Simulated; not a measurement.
# GeSe (Pnma): given cell or relaxed cell?

Wanted: the change of the gap of GeSe (Pnma) on relaxing cell and ions.

Main program and level: unnamed code; PBE, HSE06 and G0W0, plane waves, PAW.

Report form: the programs' logs are mostly left out.

The database entry behind the starting cell differs from later determinations by our own check (about 0.3 % short), so it need not match the best structure at ambient conditions.

## 1. The starting structure

It takes space group Pnma (No. 62, orthorhombic). The conventional cell has a = 10.790 Å, b = 3.820 Å, c = 4.380 Å, α = 90.00°, β = 90.00°, γ = 90.00°. Nearest to Ge lie 3 Se at 2.54 to 2.58 Å. Se has 3 Ge at 2.54 to 2.58 Å nearest. Farther neighbours and most contacts between anions are not listed.

The cell and positions come from the Crystallography Open Database and are kept as given unless a step says otherwise. The default PAW set here is soft_2. Its files were made with PBE.

## 2. PBE bands at the given cell

The cheap functional maps the bands first; the places of the edges decide which points the dearer methods must see.

This step: DFT, PBE, plane waves, PAW.

input.yaml reads:

```yaml
crystal:
  lattice:
    - [10.79, 0.0, 0.0]
    - [0.0, 3.82, 0.0]
    - [0.0, 0.0, 4.38]
  atoms:
    - { symbol: Ge, position: [0.121, 0.75, 0.894] }
    - { symbol: Ge, position: [0.621, 0.75, 0.606] }
    - { symbol: Ge, position: [0.379, 0.25, 0.394] }
    - { symbol: Ge, position: [0.879, 0.25, 0.106] }
    - { symbol: Se, position: [0.852, 0.75, 0.497] }
    - { symbol: Se, position: [0.352, 0.75, 0.003] }
    - { symbol: Se, position: [0.648, 0.25, 0.997] }
    - { symbol: Se, position: [0.148, 0.25, 0.503] }
kpoints:
  mp_grid: { grid: [2, 6, 6] }
  band_path:
    path:
      - [[0.0, 0.0, 0.0], [0.5, 0.0, 0.0], [0.5, 0.5, 0.0], [0.0, 0.5, 0.0], [0.0, 0.0, 0.0], [0.0, 0.0, 0.5], [0.5, 0.0, 0.5], [0.5, 0.5, 0.5], [0.0, 0.5, 0.5], [0.0, 0.0, 0.5]]
      - [[0.5, 0.0, 0.0], [0.5, 0.0, 0.5]]
      - [[0.0, 0.5, 0.0], [0.0, 0.5, 0.5]]
      - [[0.5, 0.5, 0.0], [0.5, 0.5, 0.5]]
    npoints: 10
hamiltonian:
  xc: pbe
scf:
  occupations: { method: fermi_dirac, width: 0.02 }
  n_extra_bands: 6
output:
  eigenvalues: true
  write_density: true
  write_potential: true
  elf: true
  volumetric_format: npy
```

On the command line:

```
$ dft run input.yaml --threads 3 --pin off --max-ram 92160MiB --backend cuda --events-out ev --progress --plain --runs-dir out --devices 1 --max-vram 13GiB
```

The job ended after 14 s (1 × NVIDIA H100 80GB HBM3 (shared by 6 runs) with 3 threads of AMD EPYC 7R13 (Zen 3), shared host; peak memory 1.1 GiB).

This step gave:

```
filled bands         : 60
gap                  : 0.6361 eV
valence top at       : k = (0.000, 0.000, 0.333)
conduction bottom at : Γ
least direct gap     : 0.7331 eV
```

The gap is indirect, with the least direct gap 0.10 eV higher.

## 3. The relaxed cell

Cell and ions were relaxed with PBE-D3(BJ); that run is not shown. It left this cell:

It takes space group Pnma (No. 62, orthorhombic). Conventional cell: a = 11.012 Å, b = 3.882 Å, c = 4.415 Å, α = 90.00°, β = 90.00°, γ = 90.00°. Ge has 3 Se at 2.58 to 2.60 Å nearest. Nearest to Se lie 3 Ge at 2.58 to 2.60 Å. Farther neighbours and most contacts between anions are not listed.

## 4. PBE at the relaxed cell

The cell differs from the one that the last finished run ended in (a 10.790 → 11.012 Å, b 3.820 → 3.882 Å, c 4.380 → 4.415 Å).

input.yaml, the sections that differ from step 2:

```yaml
crystal:
  lattice:
    - [11.0119201512, 0.0, 0.0]
    - [0.0, 3.8819806863, 0.0]
    - [0.0, 0.0, 4.4150312013]
  atoms:
    - { symbol: Ge, position: [0.1246934845, 0.75, 0.8880451404] }
    - { symbol: Ge, position: [0.6246934845, 0.75, 0.6119548596] }
    - { symbol: Ge, position: [0.3753065155, 0.25, 0.3880451404] }
    - { symbol: Ge, position: [0.8753065155, 0.25, 0.1119548596] }
    - { symbol: Se, position: [0.8547111407, 0.75, 0.5014343411] }
    - { symbol: Se, position: [0.3547111407, 0.75, -0.0014343411] }
    - { symbol: Se, position: [0.6452888593, 0.25, 1.0014343411] }
    - { symbol: Se, position: [0.1452888593, 0.25, 0.4985656589] }
output:
  eigenvalues: true
# kpoints, hamiltonian, scf: as in step 2
```

The job ended after 16 s (1 × NVIDIA H100 80GB HBM3 (shared by 6 runs) with 3 threads; peak memory 0.98 GiB; 18 s of CPU time).

This step gave:

| Property | Result |
| --- | --- |
| gap | 0.6991 eV |
| valence top at | k = (0.000, 0.000, 0.350) |
| conduction bottom at | k = (0.000, 0.000, 0.050) |
| least direct gap | 0.9181 eV |

The gap is indirect, with the least direct gap 0.22 eV higher.

## 5. HSE06 at the relaxed cell

HSE06 mixes in a quarter of exact exchange at short range. Exchange couples all pairs of k points, which makes a full band path dear, so levels are read on the mesh and at chosen points.

This step: DFT, HSE06, plane waves, PAW.

input.yaml, the sections that differ from step 4:

```yaml
kpoints:
  mp_grid: { grid: [2, 4, 4] }
  band_path:
    path:
      - [0.0, 0.0, 0.0]
      - [0.5, 0.0, 0.0]
      - [0.5, 0.5, 0.0]
      - [0.0, 0.5, 0.0]
      - [0.0, 0.0, 0.5]
      - [0.5, 0.0, 0.5]
      - [0.5, 0.5, 0.5]
      - [0.0, 0.5, 0.5]
      - [0.0, 0.0, 0.3333333333]
      - [0.0, 0.0, 0.35]
      - [0.0, 0.0, 0.05]
    npoints: 1
hamiltonian:
  xc: hse06
scf:
  occupations: { method: fixed }
  n_extra_bands: 6
# crystal, output: as in step 4
```

Wall time 46 s (1 × NVIDIA H100 80GB HBM3 (shared by 6 runs) with 3 threads); peak memory 1.6 GiB; 89 s of CPU time.

Numbers from this step:

```
gap                  : 1.195 eV
valence top at       : v'
conduction bottom at : Γ
least direct gap     : 1.452 eV
```

The gap stands +0.50 eV against PBE.

## 6. G0W0 at the relaxed cell

Now the one-shot GW correction: screening in the RPA, then the self-energy of the levels asked for.

This step: G0W0 on PBE, plane waves, PAW.

Changes to input.yaml since step 5:

```diff
@@ -16,22 +16,11 @@
   mp_grid: { grid: [2, 4, 4] }
-  band_path:
-    path:
-      - [0.0, 0.0, 0.0]
-      - [0.5, 0.0, 0.0]
-      - [0.5, 0.5, 0.0]
-      - [0.0, 0.5, 0.0]
-      - [0.0, 0.0, 0.5]
-      - [0.5, 0.0, 0.5]
-      - [0.5, 0.5, 0.5]
-      - [0.0, 0.5, 0.5]
-      - [0.0, 0.0, 0.3333333333]
-      - [0.0, 0.0, 0.35]
-      - [0.0, 0.0, 0.05]
-    npoints: 1
 hamiltonian:
-  xc: hse06
+  xc: pbe
 scf:
   occupations: { method: fixed }
-  n_extra_bands: 6
-output:
-  eigenvalues: true
+gw:
+  n_empty_bands: 521
+  ecut_chi: 114
+  qp_bands: [v2, c2]
+  qp_kpoints: band_edges
+  screening: { model: contour_deformation }
```

Run time: 48 s. Hardware: 1 × NVIDIA H100 80GB HBM3 (shared by 6 runs) with 3 threads; peak memory 2.7 GiB.

Numbers from this step:

```yaml
bands_summed: 581
rpa_eps_infinity_on_this_mesh_eigenvalues: 12.51, 13.26, 18.96
plane_waves_in_the_screening_matrix: 515
g0w0_gap_on_the_mesh: 1.299 eV
k_of_the_valence_top: 0, 0, 0
k_of_the_conduction_bottom: 0, 0, 0
starting_gap_on_the_mesh: 0.9203 eV
least_direct_g0w0_gap_on_the_computed_points: 1.299 eV
```

The gap on the mesh goes from 0.92 eV to 1.30 eV, a correction of +0.38 eV. Between the two edge states, bare exchange in place of the xc potential would open the gap by 4.94 eV, and correlation takes back 4.56 eV. The start differs from the 0.70 eV found before because this mesh misses an edge.

## 7. G0W0 at the given cell

input.yaml reads:

```yaml
crystal:
  lattice:
    - [10.79, 0.0, 0.0]
    - [0.0, 3.82, 0.0]
    - [0.0, 0.0, 4.38]
  atoms:
    - { symbol: Ge, position: [0.121, 0.75, 0.894] }
    - { symbol: Ge, position: [0.621, 0.75, 0.606] }
    - { symbol: Ge, position: [0.379, 0.25, 0.394] }
    - { symbol: Ge, position: [0.879, 0.25, 0.106] }
    - { symbol: Se, position: [0.852, 0.75, 0.497] }
    - { symbol: Se, position: [0.352, 0.75, 0.003] }
    - { symbol: Se, position: [0.648, 0.25, 0.997] }
    - { symbol: Se, position: [0.148, 0.25, 0.503] }
kpoints:
  mp_grid: { grid: [2, 4, 4] }
hamiltonian:
  xc: pbe
scf:
  occupations: { method: fixed }
gw:
  n_empty_bands: 498
  ecut_chi: 114
  qp_bands: [v2, c2]
  qp_kpoints: band_edges
  screening: { model: contour_deformation }
```

It took 36 s on 1 × NVIDIA H100 80GB HBM3 (shared by 6 runs) with 3 threads; peak memory 2.5 GiB.

This step gave:

```
bands summed                                 : 558
RPA ε∞ on this mesh (eigenvalues)            : 13.16, 14.10, 21.59
plane waves in the screening matrix          : 507
G0W0 gap on the mesh                         : 1.098 eV
k of the valence top                         : 0, 0, 0
k of the conduction bottom                   : 0, 0, 0
starting gap on the mesh                     : 0.7349 eV
least direct G0W0 gap on the computed points : 1.098 eV
```

The gap on the mesh goes from 0.73 eV to 1.10 eV, a correction of +0.36 eV. Between the two edge states, bare exchange in place of the xc potential would open the gap by 4.85 eV, and correlation takes back 4.48 eV. The start differs from the 0.64 eV found before because this mesh misses an edge.

## 8. Together

G0W0 rows are gaps on the mesh, lowered by the amount that the mesh misses the start's edges, a rough step that assumes the same correction there.

```csv
level,given cell (eV),relaxed cell (eV),change (eV)
PBE,0.64,0.70,+0.06
HSE06,-,1.20,-
G0W0@PBE,1.00,1.08,+0.08
```

## 9. What came out

* volume change: +4.5 %
* PBE, given cell: 0.64 eV
* PBE, relaxed cell: 0.70 eV
* HSE06, relaxed cell: 1.20 eV
* G0W0@PBE, relaxed cell: 1.08 eV
* G0W0@PBE, given cell: 1.00 eV
* known limits: not at the basis limit; no spin-orbit coupling; coarse k mesh

In words: Relaxation changes the volume by +4.5 % and the gap by +0.06 eV (PBE) and +0.08 eV (G0W0@PBE). Bands and cutoff are finite, so the gap is not at the basis limit. The miss can reach some tenths of an eV and take either sign; the mesh is an error of its own. The 2×4×4 mesh is coarse for this cell (its supercell is 15 Å along the shortest edge). The RPA ε∞ on it, from the PBE start, is 13.16, 14.10 and 21.59; such meshes misread the long-range screening, most where the gap is narrow. The many-body steps are scalar-relativistic: spin-orbit coupling is not in them.

[Paths, hosts, dates, memory and timing lines, banners, echoed tables and standing remarks are left out of the program output.]

[Logs are printed without paths, hosts, clocks, repeated set-up lines and the standing remarks that a program may print on its own settings, such as how far it seeks lower states.]

[Runs of the session that timed out or met a known fault of the program may be left out.]

[Cells called generated may have been cut or substituted from an entry of the Crystallography Open Database or the Materials Project.]

[Hosts, paths, dates, database ids (printed as entryN), source tags and the programs' standing remarks are cut or masked in the printed files.]
